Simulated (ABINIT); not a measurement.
## A GW run on BaIBr (Pnma) in ABINIT, with inputs changed

A base run on BaIBr (Pnma), then changed inputs.

Program: ABINIT 10.8.3. Level of theory: LDA and many-body steps on it, plane waves. Results are calculated unless marked as measured.

### Step 1. The starting structure

Symmetry: Pnma, No. 62, orthorhombic system. The conventional cell has a = 8.814 Å, b = 5.124 Å, c = 10.192 Å, α = 90.00°, β = 90.00°, γ = 90.00°. Nearest to Ba lie 4 Br at 3.31 to 3.34 Å and 5 I at 3.67 to 3.76 Å. I has 5 Ba at 3.67 to 3.76 Å nearest. Nearest to Br lie 4 Ba at 3.31 to 3.34 Å. Farther neighbours and most contacts between anions are not listed.

The cell and positions are those that the Materials Project relaxed with its own functionals (PBE, PBE+U or r2SCAN), kept fixed. Spin-orbit coupling is left out unless a step names it.

### Step 2. Screening, 1×2×1 mesh, 214 bands, screening to 87.1 eV

This step: ABINIT 10.8.3; RPA screening on LDA, plane waves, norm-conserving pseudopotentials.

The RPA dielectric matrix is built and inverted for each q.

run.abi reads:

```
acell 3*1.0 Angstrom
rprim 
  8.814460390000 0.000000000000 0.000000000000
  0.000000000000 5.124291030000 0.000000000000
  0.000000000000 0.000000000000 10.191678390000
ntypat 3
znucl 56 53 35
natom 12
typat 1 1 1 1 2 2 2 2 3 3 3 3
xred 
  0.728824540000 0.250000000000 0.375137030000
  0.271175460000 0.750000000000 0.624862970000
  0.771175460000 0.750000000000 0.875137030000
  0.228824540000 0.250000000000 0.124862970000
  0.471610560000 0.250000000000 0.831776550000
  0.528389440000 0.750000000000 0.168223450000
  0.028389440000 0.750000000000 0.331776550000
  0.971610560000 0.250000000000 0.668223450000
  0.856471900000 0.250000000000 0.066685850000
  0.143528100000 0.750000000000 0.933314150000
  0.643528100000 0.750000000000 0.566685850000
  0.356471900000 0.250000000000 0.433314150000
pp_dirpath "pseudos"
pseudos "Ba.upf, I.upf, Br.upf"
ecut 31
ngkpt 1 2 1
nshiftk 1
shiftk 0 0 0
kptopt 1
chksymbreak 0
istwfk *1
occopt 1
irdwfk 1
optdriver 3
nband 214
ecuteps 3.2
inclvkb 2
awtr 1
symchi 1
indata_prefix "in"
outdata_prefix "out"
tmpdata_prefix "tmp"
```

Launch:

```sh
> OMP_NUM_THREADS=1 mpirun -n 8 abinit run.abi > log
```

What it wrote:

```text
.Version 10.8.3 of ABINIT. v10.8.2 released Aug 2026.

 Symmetries : space group Pn m a (# 62); Bravais oP (primitive ortho.)
[... echo of the input left out ...]
== DATASET  1 ==================================================================
-   mpi_nproc: 8, omp_nthreads: 1 (-1 if OMP is not activated)

--- !DatasetInfo
iteration_state: {dtset: 1, }
dimensions: {natom: 12, nkpt: 2, mband: 214, nsppol: 1, nspinor: 1, nspden: 1, mpw: 25584, }
cutoff_energies: {ecut:  31.0, pawecutdg:  -1.0, }
electrons: {nelect:   9.60000000E+01, charge:   0.00000000E+00, occopt:   1.00000000E+00, tsmear:   1.00000000E-02, }

 SCREENING: Calculation of the susceptibility and dielectric matrices

 Based on a program developped by R.W. Godby, V. Olevano, G. Onida, and L. Reining.
 Incorporated in ABINIT by V. Olevano, G.-M. Rignanese, and M. Torrent.
.Using double precision arithmetic ; gwpc =  8

[... cell and pseudopotentials left out ...]
--------------------------------------------------------------------------------

 ==== K-mesh for the wavefunctions ====
 Number of points in the irreducible wedge :     2
[... list of points left out ...]
 Together with  8 symmetry operations and time-reversal symmetry
 yields     2 points in the full Brillouin Zone.

 ==== Q-mesh for the screening function ====
 Number of points in the irreducible wedge :     2
[... list of points left out ...]
 Together with  8 symmetry operations and time-reversal symmetry
 yields     2 points in the full Brillouin Zone.

 setmesh: FFT mesh size selected  =    60x   32x   64
          total number of points  =       122880

 vcoul_init : cutoff-mode = AUXILIARY_FUNCTION
 q-points for optical limit:   1
     1)      0.000010    0.000020    0.000030

- screening: taking advantage of time-reversal symmetry
- Maximum band index for partially occupied states nbvw = 48
- Remaining bands to be divided among processors   nbcw = 166
- Number of bands treated by each node ~20

 Number of electrons calculated from density =   96.0000; Expected =   96.0000
 average of density, n =  0.030903
 r_s =    1.9768
 omega_plasma =   16.9572 [eV]

 calculating chi0 at frequencies [eV] :
  1    0.000000E+00    0.000000E+00
  2    0.000000E+00    1.695725E+01

--------------------------------------------------------------------------------
  q-point number  1        q = ( 0.000000, 0.000000, 0.000000) [r.l.u.]
--------------------------------------------------------------------------------
[... chi0 elements left out ...]
 For q-point:  0.000010 0.000020 0.000030
  dielectric constant =   4.4027
  dielectric constant without local fields =   5.1567

  Average fulfillment of the sum rule on Im[epsilon] for q-point    1 :     73.77  [%]
[... wings left out ...]
  q-point number  2        q = ( 0.000000, 0.500000, 0.000000) [r.l.u.]
--------------------------------------------------------------------------------
[... chi0 elements left out ...]
  Average fulfillment of the sum rule on Im[epsilon] for q-point    2 :     74.92  [%]

== END DATASET(S) ==============================================================
================================================================================

 -outvars: echo values of variables after computation  --------
           etotal      0.0000000000E+00
            nband         214
             nkpt           2
          spgroup          62
 [... the other variables as echoed above ...]

 Calculation completed.
```

Run time: 3.5 min. Hardware: 8 MPI ranks of Arm Neoverse N1, shared host; peak memory 6 GiB; 28 min of CPU time.

Numbers from this step:

| Property | Result |
| --- | --- |
| ε∞ with local fields, on this mesh, along the program's q direction | 4.403 |
| the same without local fields | 5.157 |
| plasma frequency | 16.96 eV |
| plane waves in the screening matrix | 833 |

Local fields lower ε∞ by 15 %. On a Γ-centred mesh this coarse the value itself is usually too large, while a short band sum pulls it down.

### Step 3. Base

The self-energy is evaluated for the states that the input lists, and the levels follow from it, in one-shot runs by the linearised quasiparticle equation.

This step: G0W0 on LDA, plane waves, norm-conserving pseudopotentials.

run.abi, as its differences from that of step 2:

```diff
@@ -33,8 +33,15 @@
 irdwfk 1
-optdriver 3
+optdriver 4
 nband 214
+gwcalctyp 0
+ecutsigx 31
+symsigma 1
+nkptgw 1
+kptgw 
+  0.0000000000 0.0000000000 0.0000000000
+bdgw 
+  47 50
 ecuteps 3.2
-inclvkb 2
-awtr 1
-symchi 1
+irdscr 1
+ppmodel 1
 indata_prefix "in"
```

What it wrote:

```text
.Version 10.8.3 of ABINIT. v10.8.2 released Aug 2026.

 Symmetries : space group Pn m a (# 62); Bravais oP (primitive ortho.)
[... echo of the input left out ...]
== DATASET  1 ==================================================================
-   mpi_nproc: 8, omp_nthreads: 1 (-1 if OMP is not activated)

--- !DatasetInfo
iteration_state: {dtset: 1, }
dimensions: {natom: 12, nkpt: 2, mband: 214, nsppol: 1, nspinor: 1, nspden: 1, mpw: 25584, }
cutoff_energies: {ecut:  31.0, pawecutdg:  -1.0, }
electrons: {nelect:   9.60000000E+01, charge:   0.00000000E+00, occopt:   1.00000000E+00, tsmear:   1.00000000E-02, }

 SIGMA: Calculation of the GW corrections

 Based on a program developped by R.W. Godby, V. Olevano, G. Onida, and L. Reining.
 Incorporated in ABINIT by V. Olevano, G.-M. Rignanese, and M. Torrent.
.Using double precision arithmetic ; gwpc =  8

[... cell and pseudopotentials left out ...]
--------------------------------------------------------------------------------

 ==== K-mesh for the wavefunctions ====
 Number of points in the irreducible wedge :     2
[... list of points left out ...]
 Together with  8 symmetry operations and time-reversal symmetry
 yields     2 points in the full Brillouin Zone.

 ==== Q-mesh for screening function ====
 Number of points in the irreducible wedge :     2
[... list of points left out ...]
 Together with  8 symmetry operations and time-reversal symmetry
 yields     2 points in the full Brillouin Zone.

 vcoul_init : cutoff-mode = AUXILIARY_FUNCTION
 q-points for optical limit:   1
     1)      0.000010    0.000020    0.000030
 setmesh: FFT mesh size selected  =    90x   50x  100
          total number of points  =       450000

 Number of electrons calculated from density =   96.0000; Expected =   96.0000
 average of density, n =  0.030903
 r_s =    1.9768
 omega_plasma =   16.9572 [eV]

 === KS Band Gaps ===
  >>>> For spin  1
   Minimum direct gap =   3.3512 [eV], located at k-point      :   0.0000  0.0000  0.0000
   Fundamental gap    =   3.3512 [eV], Top of valence bands at :   0.0000  0.0000  0.0000
                                       Bottom of conduction at :   0.0000  0.0000  0.0000
 SIGMA fundamental parameters:
 PLASMON POLE MODEL  1
 number of plane-waves for SigmaX                25569
 number of plane-waves for SigmaC and W            833
 number of plane-waves for wavefunctions         25569
 number of bands                                   214
 number of independent spin polarizations            1
 number of spinorial components                      1
 number of k-points in IBZ                           2
 number of q-points in IBZ                           2
 number of symmetry operations                       8
 number of k-points in BZ                            2
 number of q-points in BZ                            2
 number of frequencies for dSigma/dE                 9
 frequency step for dSigma/dE [eV]                0.25
 number of omega for Sigma on real axis              0
 max omega for Sigma on real axis  [eV]           0.00
 zcut for avoiding poles [eV]                     0.10

 EPSILON^-1 parameters (SCR file):
 dimension of the eps^-1 matrix on file            833
 dimension of the eps^-1 matrix used               833
 number of plane-waves for wavefunctions         25569
 number of bands                                   214
 number of q-points in IBZ                           2
 number of frequencies                               2
 number of real frequencies                          1
 number of imag frequencies                          1

 matrix elements of self-energy operator (all in [eV])

 Perturbative Calculation

--- !SelfEnergy_ee
iteration_state: {dtset: 1, }
kpoint     : [   0.000,    0.000,    0.000, ]
spin       : 1
KS_gap     :    3.351
QP_gap     :    5.005
Delta_QP_KS:    1.654
data: !SigmaeeData |
     Band     E0 <VxcDFT>   SigX SigC(E0)      Z dSigC/dE  Sig(E)    E-E0       E
       47   2.087 -11.882 -15.395   2.698   0.800  -0.250 -12.534  -0.653   1.434
       48   2.214 -11.706 -15.106   2.614   0.803  -0.245 -12.337  -0.631   1.584
       49   5.566  -8.364  -3.947  -3.175   0.823  -0.215  -7.341   1.023   6.589
       50   6.059  -8.241  -3.628  -3.312   0.827  -0.210  -7.165   1.075   7.135

== END DATASET(S) ==============================================================
================================================================================

 -outvars: echo values of variables after computation  --------
           etotal      0.0000000000E+00
            nband         214
             nkpt           2
          spgroup          62
 [... the other variables as echoed above ...]

 Calculation completed.
```

It took 23 s on 8 MPI ranks; peak memory 2.9 GiB; 3.1 min of CPU time.

Numbers from this step:

| Item | Value |
| --- | --- |
| G0W0 gap on the points computed | 5.005 eV |
| starting gap on the mesh | 3.351 eV |
| k of the valence top | 0, 0, 0 |
| k of the conduction bottom | 0, 0, 0 |
| Z at the valence top | 0.803 |
| Z at the conduction bottom | 0.823 |
| least direct G0W0 gap on the computed points | 5.005 eV |

The gap on the mesh goes from 3.35 eV to 5.01 eV, a correction of +1.65 eV.

### Step 4. Exchange cutoff

run.abi, as its differences from that of step 3:

```diff
@@ -36,3 +36,3 @@
 gwcalctyp 0
-ecutsigx 31
+ecutsigx 9.3
 symsigma 1
```

What it wrote:

```text
.Version 10.8.3 of ABINIT. v10.8.2 released Aug 2026.

 Symmetries : space group Pn m a (# 62); Bravais oP (primitive ortho.)
[... echo of the input left out ...]
== DATASET  1 ==================================================================
-   mpi_nproc: 8, omp_nthreads: 1 (-1 if OMP is not activated)

--- !DatasetInfo
iteration_state: {dtset: 1, }
dimensions: {natom: 12, nkpt: 2, mband: 214, nsppol: 1, nspinor: 1, nspden: 1, mpw: 25584, }
cutoff_energies: {ecut:  31.0, pawecutdg:  -1.0, }
electrons: {nelect:   9.60000000E+01, charge:   0.00000000E+00, occopt:   1.00000000E+00, tsmear:   1.00000000E-02, }

 SIGMA: Calculation of the GW corrections

 Based on a program developped by R.W. Godby, V. Olevano, G. Onida, and L. Reining.
 Incorporated in ABINIT by V. Olevano, G.-M. Rignanese, and M. Torrent.
.Using double precision arithmetic ; gwpc =  8

[... cell and pseudopotentials left out ...]
--------------------------------------------------------------------------------

 ==== K-mesh for the wavefunctions ====
 Number of points in the irreducible wedge :     2
[... list of points left out ...]
 Together with  8 symmetry operations and time-reversal symmetry
 yields     2 points in the full Brillouin Zone.

 ==== Q-mesh for screening function ====
 Number of points in the irreducible wedge :     2
[... list of points left out ...]
 Together with  8 symmetry operations and time-reversal symmetry
 yields     2 points in the full Brillouin Zone.

 vcoul_init : cutoff-mode = AUXILIARY_FUNCTION
 q-points for optical limit:   1
     1)      0.000010    0.000020    0.000030
 setmesh: FFT mesh size selected  =    72x   40x   80
          total number of points  =       230400

 Number of electrons calculated from density =   96.0000; Expected =   96.0000
[...]
number of k-points in IBZ                           2
 number of q-points in IBZ                           2
 number of symmetry operations                       8
 number of k-points in BZ                            2
 number of q-points in BZ                            2
 number of frequencies for dSigma/dE                 9
 frequency step for dSigma/dE [eV]                0.25
 number of omega for Sigma on real axis              0
 max omega for Sigma on real axis  [eV]           0.00
 zcut for avoiding poles [eV]                     0.10

 EPSILON^-1 parameters (SCR file):
 dimension of the eps^-1 matrix on file            833
 dimension of the eps^-1 matrix used               833
 number of plane-waves for wavefunctions         25569
 number of bands                                   214
 number of q-points in IBZ                           2
 number of frequencies                               2
 number of real frequencies                          1
 number of imag frequencies                          1

 matrix elements of self-energy operator (all in [eV])

 Perturbative Calculation

--- !SelfEnergy_ee
iteration_state: {dtset: 1, }
kpoint     : [   0.000,    0.000,    0.000, ]
spin       : 1
KS_gap     :    3.351
QP_gap     :    5.004
Delta_QP_KS:    1.653
data: !SigmaeeData |
     Band     E0 <VxcDFT>   SigX SigC(E0)      Z dSigC/dE  Sig(E)    E-E0       E
       47   2.087 -11.882 -15.393   2.698   0.800  -0.250 -12.533  -0.651   1.436
       48   2.214 -11.706 -15.104   2.614   0.803  -0.245 -12.336  -0.629   1.585
       49   5.566  -8.364  -3.946  -3.175   0.823  -0.215  -7.340   1.024   6.589
       50   6.059  -8.241  -3.624  -3.312   0.827  -0.210  -7.162   1.079   7.138

== END DATASET(S) ==============================================================
================================================================================

 -outvars: echo values of variables after computation  --------
           etotal      0.0000000000E+00
            nband         214
             nkpt           2
          spgroup          62
 [... the other variables as echoed above ...]

 Calculation completed.
```

Elapsed: 22 s, on 8 MPI ranks; peak memory 2.8 GiB; 2.9 min of CPU time.

Numbers from this step:

- G0W0 gap on the points computed: 5.004 eV
- starting gap on the mesh: 3.351 eV
- k of the valence top: 0, 0, 0
- k of the conduction bottom: 0, 0, 0
- Z at the valence top: 0.803
- Z at the conduction bottom: 0.823
- least direct G0W0 gap on the computed points: 5.004 eV

### Step 5. Broadening of the poles

run.abi, as its differences from that of step 4:

```diff
@@ -36,3 +36,3 @@
 gwcalctyp 0
-ecutsigx 9.3
+ecutsigx 31
 symsigma 1
@@ -46,2 +46,3 @@
 ppmodel 1
+zcut 1.0 eV
 indata_prefix "in"
```

What it wrote:

```text
.Version 10.8.3 of ABINIT. v10.8.2 released Aug 2026.

 Symmetries : space group Pn m a (# 62); Bravais oP (primitive ortho.)
[... echo of the input left out ...]
== DATASET  1 ==================================================================
-   mpi_nproc: 8, omp_nthreads: 1 (-1 if OMP is not activated)

--- !DatasetInfo
iteration_state: {dtset: 1, }
dimensions: {natom: 12, nkpt: 2, mband: 214, nsppol: 1, nspinor: 1, nspden: 1, mpw: 25584, }
cutoff_energies: {ecut:  31.0, pawecutdg:  -1.0, }
[...]
48   2.214 -11.706 -15.106   2.614   0.803  -0.245 -12.337  -0.631   1.584
       49   5.566  -8.364  -3.947  -3.175   0.823  -0.215  -7.341   1.023   6.589
       50   6.059  -8.241  -3.628  -3.312   0.827  -0.210  -7.165   1.076   7.135

== END DATASET(S) ==============================================================
================================================================================

 -outvars: echo values of variables after computation  --------
           etotal      0.0000000000E+00
            nband         214
             nkpt           2
          spgroup          62
 [... the other variables as echoed above ...]

 Calculation completed.
```

Run time: 24 s. Hardware: 8 MPI ranks; peak memory 2.9 GiB; 3.1 min of CPU time.

This step gave:

```
G0W0 gap on the points computed              : 5.005 eV
starting gap on the mesh                     : 3.351 eV
k of the valence top                         : 0, 0, 0
k of the conduction bottom                   : 0, 0, 0
least direct G0W0 gap on the computed points : 5.005 eV
```

Against G0W0 in ABINIT (1×2×1 mesh, 214 bands, screening to 87.1 eV, Godby-Needs plasmon pole), the gap moves by +0.000 eV.

### Step 6. No symmetry in the self-energy

run.abi, as its differences from that of step 5:

```diff
@@ -37,3 +37,3 @@
 ecutsigx 31
-symsigma 1
+symsigma 0
 nkptgw 1
@@ -46,3 +46,2 @@
 ppmodel 1
-zcut 1.0 eV
 indata_prefix "in"
```

What it wrote:

```text
.Version 10.8.3 of ABINIT. v10.8.2 released Aug 2026.

 Symmetries : space group Pn m a (# 62); Bravais oP (primitive ortho.)
[... echo of the input left out ...]
== DATASET  1 ==================================================================
-   mpi_nproc: 8, omp_nthreads: 1 (-1 if OMP is not activated)

--- !DatasetInfo
iteration_state: {dtset: 1, }
dimensions: {natom: 12, nkpt: 2, mband: 214, nsppol: 1, nspinor: 1, nspden: 1, mpw: 25584, }
cutoff_energies: {ecut:  31.0, pawecutdg:  -1.0, }
[...]
48   2.214 -11.706 -15.106   2.614   0.803  -0.245 -12.337  -0.631   1.584
       49   5.566  -8.364  -3.947  -3.175   0.823  -0.215  -7.341   1.023   6.589
       50   6.059  -8.241  -3.628  -3.312   0.827  -0.210  -7.165   1.075   7.135

== END DATASET(S) ==============================================================
================================================================================

 -outvars: echo values of variables after computation  --------
           etotal      0.0000000000E+00
            nband         214
             nkpt           2
          spgroup          62
 [... the other variables as echoed above ...]

 Calculation completed.
```

Run time: 23 s. Hardware: 8 MPI ranks; peak memory 2.9 GiB.

Numbers from this step:

```
G0W0 gap on the points computed              : 5.005 eV
starting gap on the mesh                     : 3.351 eV
k of the valence top                         : 0, 0, 0
k of the conduction bottom                   : 0, 0, 0
least direct G0W0 gap on the computed points : 5.005 eV
```

Against G0W0 in ABINIT (1×2×1 mesh, 214 bands, screening to 87.1 eV, Godby-Needs plasmon pole), the gap moves by +0.000 eV.

[end of part 1 of 2]

[Paths, hosts, dates, memory and timing lines, banners, echoed tables and standing remarks are left out of the program output.]

[Logs are printed without paths, hosts, clocks, repeated set-up lines and the standing remarks that a program may print on its own settings, such as how far it seeks lower states.]

[Runs of the session that timed out or met a known fault of the program may be left out.]

[Hosts, paths, dates, database ids (printed as entryN), source tags and the programs' standing remarks are cut or masked in the printed files.]

[G0W0 gaps are taken among the corrected bands and points alone; a level outside them can change the order at an edge.]

[Where the unnamed code stands beside ABINIT at settings called matched, ABINIT's density can come from a denser mesh and the files from another edition; pairs whose starting gaps differed by over 0.03 eV were left out, so agreement reads better than it is.]
